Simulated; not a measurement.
## Mo_Si (+2) in a 126-atom cell of Si3N4 (P6_3/m)

How does the lattice of Si3N4 (P6_3/m) respond to Mo_Si at charge +2, and which states lie at the filling edge? The model is a cell of 126 host atoms with 1 Si taken out and 1 Mo put in.

Calculated with an electronic-structure code; plane-wave PAW DFT, PBEsol; relaxation and single points of a defect supercell at fixed charge in a uniform background.

### Step 1. Set-up

The cell holds 126 atoms: 53 Si, 72 N and 1 Mo. Its edges and angles: a = 13.206 Å, b = 13.206 Å, c = 8.731 Å, α = 90.0°, β = 90.0°, γ = 120.0°. It derives from Si3N4 (space group P6_3/m). Nearest the centre at fractional (0.353, 0.473, 0.583): Mo44 at 0.00 Å, N62 at 1.73 Å, N113 at 1.74 Å, N71 at 1.74 Å, N67 at 1.74 Å, Si86 at 2.91 Å, Si2 at 2.91 Å, Si56 at 3.00 Å. The cell carries charge +2.

Known beforehand: the electronic dielectric constant, (4.29, 4.29, 4.37), and the static one, (8.29, 8.29, 8.25), from a response run on this crystal (DFPT, PBEsol) at that run's own cell.

The cell's shortest repeat is 8.7 Å.

### Step 2. Geometry, PBEsol

Each atom starts 0.05 Å or so off its site in a random direction: a symmetric start keeps its symmetry, and would miss off-centre moves and Jahn–Teller distortions. Forces are taken at one point at (¼, ¼, ¼). The cell holds 2 electrons fewer than the neutral one, with a uniform background that keeps it neutral on the whole.

qp2.relax/input.yaml

```yaml
crystal:
  lattice:
    - [11.43668588, 6.60297367, 0.0]
    - [-11.43668588, 6.60297367, 0.0]
    - [0.0, 0.0, 8.73076733]
  atoms:
    - { symbol: Si, position: [0.01950046, 0.80655545, 0.25] }
    - { symbol: Si, position: [0.3528338, 0.47322211, 0.25] }
    - { symbol: Si, position: [0.68616713, 0.13988878, 0.25] }
    - { symbol: Si, position: [0.21294502, 0.01950046, 0.08333333] }
    - { symbol: Si, position: [0.54627835, 0.68616713, 0.08333333] }
    - { symbol: Si, position: [0.87961168, 0.3528338, 0.08333333] }
    - { symbol: Si, position: [0.13988878, 0.45372165, 0.08333333] }
    - { symbol: Si, position: [0.47322211, 0.12038832, 0.08333333] }
    - { symbol: Si, position: [0.80655545, 0.78705498, 0.08333333] }
    - { symbol: Si, position: [0.19344455, 0.21294502, 0.25] }
    - { symbol: Si, position: [0.52677789, 0.87961168, 0.25] }
    - { symbol: Si, position: [0.86011122, 0.54627835, 0.25] }
    - { symbol: Si, position: [0.12038832, 0.6471662, 0.25] }
    - { symbol: Si, position: [0.45372165, 0.31383287, 0.25] }
    - { symbol: Si, position: [0.78705498, 0.98049954, 0.25] }
    - { symbol: Si, position: [0.31383287, 0.86011122, 0.08333333] }
    - { symbol: Si, position: [0.6471662, 0.52677789, 0.08333333] }
    - { symbol: Si, position: [0.98049954, 0.19344455, 0.08333333] }
    - { symbol: "N", position: [0.0, 0.66666667, 0.25] }
    - { symbol: "N", position: [0.33333333, 0.33333333, 0.25] }
    - { symbol: "N", position: [0.66666667, 0.0, 0.25] }
    - { symbol: "N", position: [0.0, 0.33333333, 0.08333333] }
    - { symbol: "N", position: [0.33333333, 0.0, 0.08333333] }
    - { symbol: "N", position: [0.66666667, 0.66666667, 0.08333333] }
    - { symbol: "N", position: [0.21345843, 0.45653274, 0.25] }
    - { symbol: "N", position: [0.54679176, 0.12319941, 0.25] }
    - { symbol: "N", position: [0.8801251, 0.78986608, 0.25] }
    - { symbol: "N", position: [0.09025902, 0.8801251, 0.08333333] }
    - { symbol: "N", position: [0.42359235, 0.54679176, 0.08333333] }
    - { symbol: "N", position: [0.75692569, 0.21345843, 0.08333333] }
    - { symbol: "N", position: [0.12319941, 0.57640765, 0.08333333] }
    - { symbol: "N", position: [0.45653274, 0.24307431, 0.08333333] }
    - { symbol: "N", position: [0.78986608, 0.90974098, 0.08333333] }
    - { symbol: "N", position: [0.21013392, 0.09025902, 0.25] }
    - { symbol: "N", position: [0.54346726, 0.75692569, 0.25] }
    - { symbol: "N", position: [0.87680059, 0.42359235, 0.25] }
    - { symbol: "N", position: [0.1198749, 0.21013392, 0.08333333] }
    - { symbol: "N", position: [0.45320824, 0.87680059, 0.08333333] }
    - { symbol: "N", position: [0.78654157, 0.54346726, 0.08333333] }
    - { symbol: "N", position: [0.24307431, 0.78654157, 0.25] }
    - { symbol: "N", position: [0.57640765, 0.45320824, 0.25] }
    - { symbol: "N", position: [0.90974098, 0.1198749, 0.25] }
    - { symbol: Si, position: [0.01950046, 0.80655545, 0.58333333] }
    - { symbol: Mo, position: [0.3528338, 0.47322211, 0.58333333] }
    - { symbol: Si, position: [0.68616713, 0.13988878, 0.58333333] }
    - { symbol: Si, position: [0.21294502, 0.01950046, 0.41666667] }
    - { symbol: Si, position: [0.54627835, 0.68616713, 0.41666667] }
    - { symbol: Si, position: [0.87961168, 0.3528338, 0.41666667] }
    - { symbol: Si, position: [0.13988878, 0.45372165, 0.41666667] }
    - { symbol: Si, position: [0.47322211, 0.12038832, 0.41666667] }
    - { symbol: Si, position: [0.80655545, 0.78705498, 0.41666667] }
    - { symbol: Si, position: [0.19344455, 0.21294502, 0.58333333] }
    - { symbol: Si, position: [0.52677789, 0.87961168, 0.58333333] }
    - { symbol: Si, position: [0.86011122, 0.54627835, 0.58333333] }
    - { symbol: Si, position: [0.12038832, 0.6471662, 0.58333333] }
    - { symbol: Si, position: [0.45372165, 0.31383287, 0.58333333] }
    - { symbol: Si, position: [0.78705498, 0.98049954, 0.58333333] }
    - { symbol: Si, position: [0.31383287, 0.86011122, 0.41666667] }
    - { symbol: Si, position: [0.6471662, 0.52677789, 0.41666667] }
    - { symbol: Si, position: [0.98049954, 0.19344455, 0.41666667] }
    - { symbol: "N", position: [0.0, 0.66666667, 0.58333333] }
    - { symbol: "N", position: [0.33333333, 0.33333333, 0.58333333] }
    - { symbol: "N", position: [0.66666667, 0.0, 0.58333333] }
    - { symbol: "N", position: [0.0, 0.33333333, 0.41666667] }
    - { symbol: "N", position: [0.33333333, 0.0, 0.41666667] }
    - { symbol: "N", position: [0.66666667, 0.66666667, 0.41666667] }
    - { symbol: "N", position: [0.21345843, 0.45653274, 0.58333333] }
    - { symbol: "N", position: [0.54679176, 0.12319941, 0.58333333] }
    - { symbol: "N", position: [0.8801251, 0.78986608, 0.58333333] }
    - { symbol: "N", position: [0.09025902, 0.8801251, 0.41666667] }
    - { symbol: "N", position: [0.42359235, 0.54679176, 0.41666667] }
    - { symbol: "N", position: [0.75692569, 0.21345843, 0.41666667] }
    - { symbol: "N", position: [0.12319941, 0.57640765, 0.41666667] }
    - { symbol: "N", position: [0.45653274, 0.24307431, 0.41666667] }
    - { symbol: "N", position: [0.78986608, 0.90974098, 0.41666667] }
    - { symbol: "N", position: [0.21013392, 0.09025902, 0.58333333] }
    - { symbol: "N", position: [0.54346726, 0.75692569, 0.58333333] }
    - { symbol: "N", position: [0.87680059, 0.42359235, 0.58333333] }
    - { symbol: "N", position: [0.1198749, 0.21013392, 0.41666667] }
    - { symbol: "N", position: [0.45320824, 0.87680059, 0.41666667] }
    - { symbol: "N", position: [0.78654157, 0.54346726, 0.41666667] }
    - { symbol: "N", position: [0.24307431, 0.78654157, 0.58333333] }
    - { symbol: "N", position: [0.57640765, 0.45320824, 0.58333333] }
    - { symbol: "N", position: [0.90974098, 0.1198749, 0.58333333] }
    - { symbol: Si, position: [0.01950046, 0.80655545, 0.91666667] }
    - { symbol: Si, position: [0.3528338, 0.47322211, 0.91666667] }
    - { symbol: Si, position: [0.68616713, 0.13988878, 0.91666667] }
    - { symbol: Si, position: [0.21294502, 0.01950046, 0.75] }
    - { symbol: Si, position: [0.54627835, 0.68616713, 0.75] }
    - { symbol: Si, position: [0.87961168, 0.3528338, 0.75] }
    - { symbol: Si, position: [0.13988878, 0.45372165, 0.75] }
    - { symbol: Si, position: [0.47322211, 0.12038832, 0.75] }
    - { symbol: Si, position: [0.80655545, 0.78705498, 0.75] }
    - { symbol: Si, position: [0.19344455, 0.21294502, 0.91666667] }
    - { symbol: Si, position: [0.52677789, 0.87961168, 0.91666667] }
    - { symbol: Si, position: [0.86011122, 0.54627835, 0.91666667] }
    - { symbol: Si, position: [0.12038832, 0.6471662, 0.91666667] }
    - { symbol: Si, position: [0.45372165, 0.31383287, 0.91666667] }
    - { symbol: Si, position: [0.78705498, 0.98049954, 0.91666667] }
    - { symbol: Si, position: [0.31383287, 0.86011122, 0.75] }
    - { symbol: Si, position: [0.6471662, 0.52677789, 0.75] }
    - { symbol: Si, position: [0.98049954, 0.19344455, 0.75] }
    - { symbol: "N", position: [0.0, 0.66666667, 0.91666667] }
    - { symbol: "N", position: [0.33333333, 0.33333333, 0.91666667] }
    - { symbol: "N", position: [0.66666667, 0.0, 0.91666667] }
    - { symbol: "N", position: [0.0, 0.33333333, 0.75] }
    - { symbol: "N", position: [0.33333333, 0.0, 0.75] }
    - { symbol: "N", position: [0.66666667, 0.66666667, 0.75] }
    - { symbol: "N", position: [0.21345843, 0.45653274, 0.91666667] }
    - { symbol: "N", position: [0.54679176, 0.12319941, 0.91666667] }
    - { symbol: "N", position: [0.8801251, 0.78986608, 0.91666667] }
    - { symbol: "N", position: [0.09025902, 0.8801251, 0.75] }
    - { symbol: "N", position: [0.42359235, 0.54679176, 0.75] }
    - { symbol: "N", position: [0.75692569, 0.21345843, 0.75] }
    - { symbol: "N", position: [0.12319941, 0.57640765, 0.75] }
    - { symbol: "N", position: [0.45653274, 0.24307431, 0.75] }
    - { symbol: "N", position: [0.78986608, 0.90974098, 0.75] }
    - { symbol: "N", position: [0.21013392, 0.09025902, 0.91666667] }
    - { symbol: "N", position: [0.54346726, 0.75692569, 0.91666667] }
    - { symbol: "N", position: [0.87680059, 0.42359235, 0.91666667] }
    - { symbol: "N", position: [0.1198749, 0.21013392, 0.75] }
    - { symbol: "N", position: [0.45320824, 0.87680059, 0.75] }
    - { symbol: "N", position: [0.78654157, 0.54346726, 0.75] }
    - { symbol: "N", position: [0.24307431, 0.78654157, 0.91666667] }
    - { symbol: "N", position: [0.57640765, 0.45320824, 0.91666667] }
    - { symbol: "N", position: [0.90974098, 0.1198749, 0.91666667] }
  host:
    repeats: [1, 1, 3]
    atoms:
      - { symbol: Si, position: [0.01950046, 0.80655545, 0.75] }
      - { symbol: Si, position: [0.3528338, 0.47322211, 0.75] }
      # ... 40 more atoms of the perfect host
total_charge: 2
basis:
  ecutwfc: 420
  xc_grid: 2
hamiltonian:
  xc: pbesol
  pseudopotentials: { kind: paw, paw: { folder: soft_1 }, xc_functional: pbe }
kpoints:
  mp_grid: { grid: [1, 1, 1], shift: [0.25, 0.25, 0.25] }
scf:
  occupations: { method: fixed }
  max_iter: 80
output:
  forces: true
  charged_corrections:
    epsilon: [4.29, 4.29, 4.37]
    static_epsilon: [8.29, 8.29, 8.25]
    defect_position: [0.352834, 0.473222, 0.583333]
relax:
  f_tol: 0.02
  max_steps: 80
  random_displacement: { amplitude: 0.05, seed: 1936 }
checkpoint:
  write: "../qp2.relax.run"
  compress: false
  write_wavefunctions: true
  write_every: 100000
```

Launch:

```
dft run input.yaml --threads 4 --pin off --max-ram 15073MiB --backend cpu --events-out ev --progress --plain --runs-dir out
```

Numbers of over 12 decimals in the logs are rounded to 6 here.

The log of the run:

```text
[... repeated set-up lines and file paths are left out, and long positions are rounded to six places ...]
Engine: dft, x86_64-unknown-linux-gnu
Pseudopotentials: kind: paw
Pseudopotential: Si, paw, valence charge 4, recommended cutoff 420 eV (normal), soft_1/Si.paw
Pseudopotential: N, paw, valence charge 5, recommended cutoff 420 eV (normal), soft_1/N.paw
Pseudopotential: Mo, paw, valence charge 14, recommended cutoff 420 eV (normal), soft_1/Mo.paw
Functional definition: PBEsol
  exchange = pbesol_x
  correlation = pbesol_c
Crystal: 126 atoms, lattice volume = 1318.628 Å³
Basis set: ecut = 420 eV, 25805 PW (Γ), exchange–correlation on 180×180×120 points (8 copies of the dense FFT grid, shifted against one another)
Bands: 418, of which v1, the nominal top of the filled ones, is band 292 counted from 1 (291 counted from 0)
Symmetry: 1 space group operations
k-points: 1
Non-local potential: Si, projectors of the file, l = 0: 2, l = 1: 2, l = 2: 1
Non-local potential: N, projectors of the file, l = 0: 2, l = 1: 2, l = 2: 1
Non-local potential: Mo, projectors of the file, l = 0: 3, l = 1: 2, l = 2: 2, l = 3: 1
PAW form: soft (Blöchl's): semilocal exchange-correlation on the pseudo side does not see the compensation charge
PAW frozen core: Si, regenerated for the run's functional, and the local potential with it (the file was generated under x = pbe(κ = 0.804, μ = 0.219515), c = pbe(β = 0.066725))
PAW frozen core: N, regenerated for the run's functional, and the local potential with it (the file was generated under x = pbe(κ = 0.804, μ = 0.219515), c = pbe(β = 0.066725))
PAW frozen core: Mo, regenerated for the run's functional, and the local potential with it (the file was generated under x = pbe(κ = 0.804, μ = 0.219515), c = pbe(β = 0.066725))
PAW one-centre angular grid: Si, 110 points (default); XC on 64 Gauss nodes
PAW one-centre angular grid: N, 110 points (default); XC on 64 Gauss nodes
PAW one-centre angular grid: Mo, 590 points (default); XC on 64 Gauss nodes
Initial density: superposition of atomic densities (chi_scale 0.1, normalization cell, long waves kept (reshape's long-wave potential 0.09 eV rms))
Initial wavefunctions: pseudopotential atomic-orbital guess
Functional: x = pbesol(κ = 0.804, μ = 0.123457), c = pbesol(β = 0.046)
SCF iter   1: F=—  HF=-65350.417365 eV  |F-HF|=—  |Δ(HF+E_count)|=         —  Δρ=1.54e-1  dr2=3.30e2  ethr=3.10e-3  ⟨swp⟩=6.0  Hψ=1652  notcnv=0  defer=124
preconditioner: auto → Resta (q_TF=auto, 2.382 Å⁻¹)  ε∞=3.6  [insulator: Δε(μ)=3.917 eV  Ē_g=15.290 eV  n_scr=282 (ndim 8)  ℏωp=24.5 eV  f_vac=0.011  ε∞_Penn≈3.6]
SCF iter   2: F=—  HF=-65251.609356 eV  |F-HF|=—  |Δ(HF+E_count)|=    9.88e1  Δρ=5.02e-2  dr2=2.07e1  ethr=3.10e-3  ⟨swp⟩=4.0  Hψ=943  notcnv=0  defer=124
SCF iter   3: F=—  HF=-65248.015942 eV  |F-HF|=—  |Δ(HF+E_count)|=    3.59e0  Δρ=2.58e-2  dr2=5.78e0  ethr=3.10e-3  ⟨swp⟩=3.0  Hψ=724  notcnv=0  defer=124
SCF iter   4: F=—  HF=-65247.516256 eV  |F-HF|=—  |Δ(HF+E_count)|=   5.00e-1  Δρ=1.24e-2  dr2=3.11e0  ethr=9.90e-4  ⟨swp⟩=4.0  Hψ=598  notcnv=0  defer=124
SCF iter   5: F=—  HF=-65247.062560 eV  |F-HF|=—  |Δ(HF+E_count)|=   4.54e-1  Δρ=2.01e-3  dr2=6.94e-2  ethr=5.33e-4  ⟨swp⟩=3.0  Hψ=595  notcnv=0  defer=124
SCF iter   6: F=—  HF=-65247.097758 eV  |F-HF|=—  |Δ(HF+E_count)|=   3.52e-2  Δρ=1.14e-3  dr2=2.60e-2  ethr=1.19e-5  ⟨swp⟩=4.0  Hψ=722  notcnv=0  defer=124
SCF iter   7: F=—  HF=-65247.099672 eV  |F-HF|=—  |Δ(HF+E_count)|=   1.91e-3  Δρ=3.96e-4  dr2=4.06e-3  ethr=4.45e-6  ⟨swp⟩=3.0  Hψ=589  notcnv=0  defer=124
SCF iter   8: F=—  HF=-65247.100794 eV  |F-HF|=—  |Δ(HF+E_count)|=   1.12e-3  Δρ=1.85e-4  dr2=6.10e-4  ethr=6.94e-7  ⟨swp⟩=2.0  Hψ=591  notcnv=0  defer=124
SCF iter   9: F=—  HF=-65247.101173 eV  |F-HF|=—  |Δ(HF+E_count)|=   3.79e-4  Δρ=8.33e-5  dr2=1.19e-4  ethr=1.04e-7  ⟨swp⟩=2.0  Hψ=582  notcnv=0  defer=124
SCF iter  10: F=—  HF=-65247.101293 eV  |F-HF|=—  |Δ(HF+E_count)|=   1.20e-4  Δρ=3.45e-5  dr2=1.89e-5  ethr=2.03e-8  ⟨swp⟩=2.0  Hψ=585  notcnv=0  defer=124
SCF iter  11: F=-65247.101301 eV  HF=-65247.101302 eV  |F-HF|=4.26e-7  |Δ(HF+E_count)|=   8.95e-6  Δρ=1.20e-5  dr2=2.31e-6  ethr=1.71e-9  ⟨swp⟩=4.0  Hψ=1221  notcnv=0
SCF 1 converged in 11 iterations: F = -65247.101301 eV  dr2 = 2.31e-6
  greatest PAW one-centre occupation: 0.999 electrons in one spin orbital (limit 2), on the Mo atom at site 43 (counted from 0), in its partial waves of l = 0
relax step   1: F+E_penalty+E_count = -65247.10130116 eV  Δ(F+E_penalty+E_count) = +0.000e0 eV  max|allowed force component| = 6.569e0 eV/Å  Δτ_max = 0.0000 Å  (11 SCF iters, dr2 threshold 1.00e-5 eV, accepted)
[... the SCF cycles and remarks between the steps are left out from here to the last step ...]
relax step   2: F+E_penalty+E_count = -65252.76535535 eV  Δ(F+E_penalty+E_count) = -5.664e0 eV  max|allowed force component| = 2.104e0 eV/Å  Δτ_max = 0.1151 Å  (7 SCF iters, dr2 threshold 1.00e-4 eV, accepted)
relax step   3: F+E_penalty+E_count = -65254.63435089 eV  Δ(F+E_penalty+E_count) = -1.869e0 eV  max|allowed force component| = 7.128e-1 eV/Å  Δτ_max = 0.0930 Å  (7 SCF iters, dr2 threshold 1.00e-4 eV, accepted)
relax step   4: F+E_penalty+E_count = -65254.76892392 eV  Δ(F+E_penalty+E_count) = -1.346e-1 eV  max|allowed force component| = 3.075e-1 eV/Å  Δτ_max = 0.0603 Å  (6 SCF iters, dr2 threshold 5.21e-5 eV, accepted)
relax step   5: F+E_penalty+E_count = -65254.77540133 eV  Δ(F+E_penalty+E_count) = -6.477e-3 eV  max|allowed force component| = 1.476e-1 eV/Å  Δτ_max = 0.0323 Å  (6 SCF iters, dr2 threshold 1.09e-5 eV, accepted)
relax step   6: F+E_penalty+E_count = -65254.77711265 eV  Δ(F+E_penalty+E_count) = -1.711e-3 eV  max|allowed force component| = 6.364e-2 eV/Å  Δτ_max = 0.0164 Å  (6 SCF iters, dr2 threshold 4.06e-6 eV, accepted)
relax step   7: F+E_penalty+E_count = -65254.77765605 eV  Δ(F+E_penalty+E_count) = -5.434e-4 eV  max|allowed force component| = 7.800e-3 eV/Å  Δτ_max = 0.0042 Å  (6 SCF iters, dr2 threshold 7.53e-7 eV, accepted)
iter 1 solved again at ethr=2.00e-11 eV; its pass at ethr=3.10e-3 eV (dr2=1.17e-7 eV) is discarded
SCF iter   1: F=—  HF=-65254.777873 eV  |F-HF|=—  |Δ(HF+E_count)|=         —  Δρ=2.81e-6  dr2=1.18e-7  ethr=2.00e-11  ⟨swp⟩=1.0  Hψ=932  notcnv=0  defer=121
SCF iter   2: F=—  HF=-65254.777656 eV  |F-HF|=—  |Δ(HF+E_count)|=   2.17e-4  Δρ=1.50e-6  dr2=3.83e-8  ethr=1.71e-11  ⟨swp⟩=3.0  Hψ=1303  notcnv=0
SCF iter   3: F=-65254.777656 eV  HF=-65254.777656 eV  |F-HF|=5.72e-9  |Δ(HF+E_count)|=   8.02e-9  Δρ=8.77e-7  dr2=1.52e-8  ethr=6.56e-12  ⟨swp⟩=2.0  Hψ=1014  notcnv=0
SCF 8 converged in 3 iterations: F = -65254.777656 eV  dr2 = 1.52e-8
relax step   8: F+E_penalty+E_count = -65254.77765610 eV  Δ(F+E_penalty+E_count) = -4.352e-8 eV  max|allowed force component| = 7.817e-3 eV/Å  Δτ_max = 0.0000 Å  (3 SCF iters, accepted)
NSCF: frozen V_eff on 1 k-points
the band table was solved once a step of the walk had ended and its energy, with any forces and stress, was formed, with the checks that follow a solve (2210 applications of the Hamiltonian). They found nothing against the state; [...]
SCF converged after 3 iterations
Free energy (F): -65254.777656 eV
Harris-Foulkes:  -65254.777656 eV  (|F-HF|=5.72e-9)
Internal energy: -65254.777656 eV  (E = F + TS)
E sigma→0 (E₀):  -65254.777656 eV
Fermi energy:    8.088722 eV
--- Per-component energies (eV) ---
  E_band       = 279.693813
  E_kinetic    = 12299.688331
  E_local      = -20010.772535  (includes V_loc(G=0)·N_el)
  E_nonlocal   = 3796.150932
  E_hartree    = 7112.683576
  E_xc         = -7472.568916
  E_vxc        = -8276.012897  (∫ρ·V_xc dr)
  E_paw        = -38448.987385  (= ΣΔE_a)
  E_vpaw       = -1754.791672  (= ΣTr[D̂ρ^β])
  E_aug_tail   = 0.064557  (compensation charges beyond the density's cutoff)
  E_ewald      = -22534.941348
  E_core_change = 3.905132  (= ΣΔE_core)
  E_smearing   = -0.000000  (= −TS)
  E_closure    = -0.000000  (closes the sum)
  E_deformation_potential = 32.857030  (in the stress; not in F)
  Σ components = -65254.777656   (vs F -65254.777656, Δ=0.00e0)
--- Forces (eV/Å), atoms counted from 1 ---
  atom   1  Si    -0.00028546    -0.00038656     0.00010095
  atom   2  Si     0.00139154    -0.00034083    -0.00539610
  [... 41 atoms left out ...]
  atom  44  Mo     0.00127582    -0.00781717    -0.00100288
  [... 7 atoms left out ...]
  atom  52  Si    -0.00048799    -0.00368288    -0.00007330
  [... 3 atoms left out ...]
  atom  56  Si     0.00071427     0.00058417     0.00043993
  [... 5 atoms left out ...]
  atom  62  N     -0.00370325     0.00083718     0.00144552
  [... 4 atoms left out ...]
  atom  67  N      0.00377109    -0.00553819    -0.00040404
  [... 3 atoms left out ...]
  atom  71  N     -0.00159379     0.00270652     0.00001269
  [... 14 atoms left out ...]
  atom  86  Si     0.00237243    -0.00059047     0.00556003
  [... 2 atoms left out ...]
  atom  89  Si    -0.00051637     0.00022825     0.00187762
  [... 23 atoms left out ...]
  atom 113  N     -0.00038359     0.00238293     0.00066709
  [... 13 atoms left out ...]
  max |Σ_I F_I| component: 1.65e-5 eV/Å
--- Charged-cell corrections in eV (Makov–Payne, q = +2.000 e, ε = [8.290, 8.290, 8.250]) ---
  F (periodic)     = -65254.777656  (uncorrected; the corrections below are reported, never added to it)
  E_corr1          = +0.873158  (monopole, q²α_M/2ε̄L, of the cell on which ε is isotropic)
  F Makov-Payne    = -65253.904498  (F + E_corr1; no measured alignment; for a localised charge, not one spread in a band: unchecked)
  no potential alignment in this run, which stands beside a crystal: run the host's input off dft write-host-input, and read the two finished runs by dft place-levels (neither reads a slab, a wire or a sheet, whose cell leaves a vacuum)
--- Band table (eV) ---
  k-point 0: bands = ["-54.2309", "-28.5767", "-28.5604", "-28.4027", [... 410 left out ...] "17.2298", "17.2777", "17.3160", "17.3408"]
--- Relaxed structure (8 steps of the walk, 8 accepted, 0 SCFs on fresh bases) ---
  F+E_penalty+E_count = -65254.77765610 eV   max|allowed force component| = 7.817e-3 eV/Å
  atoms:
    - { symbol: Si, position: [0.019557, 0.805799, 0.249596] }
    - { symbol: Si, position: [0.351277, 0.471094, 0.242487] }
    [... 41 atoms left out ...]
    - { symbol: Mo, position: [0.362507, 0.478043, 0.583411] }
    [... 7 atoms left out ...]
    - { symbol: Si, position: [0.185327, 0.202858, 0.583423] }
    [... 3 atoms left out ...]
    - { symbol: Si, position: [0.457552, 0.310934, 0.583423] }
    [... 5 atoms left out ...]
    - { symbol: N, position: [0.329883, 0.324262, 0.583412] }
    [... 4 atoms left out ...]
    - { symbol: N, position: [0.212598, 0.457739, 0.583486] }
    [... 3 atoms left out ...]
    - { symbol: N, position: [0.430303, 0.553168, 0.402322] }
    [... 14 atoms left out ...]
    - { symbol: Si, position: [0.351257, 0.471094, 0.924335] }
    [... 2 atoms left out ...]
    - { symbol: Si, position: [0.556586, 0.697101, 0.753306] }
    [... 23 atoms left out ...]
    - { symbol: N, position: [0.430229, 0.553231, 0.764510] }
    [... 13 atoms left out ...]
```

Wall time 5 min (4 threads of Intel Xeon Platinum 8259CL at 2.50GHz (Skylake/Cascade Lake), shared host); peak memory 3.2 GiB; 16 min of CPU time.

[end of part 1 of 2]

[Logs are printed without paths, hosts, clocks, repeated set-up lines and the standing remarks that a program may print on its own settings, such as how far it seeks lower states.]

[Hosts, paths, dates, database ids (printed as entryN), source tags and the programs' standing remarks are cut or masked in the printed files.]

[A defect's name tells the site on which it was built; relaxed atoms can leave that site.]

[For some hosts the program warned that the k-mesh of the response run may be too coarse for force constants and the static dielectric constant; such warnings are not shown here.]
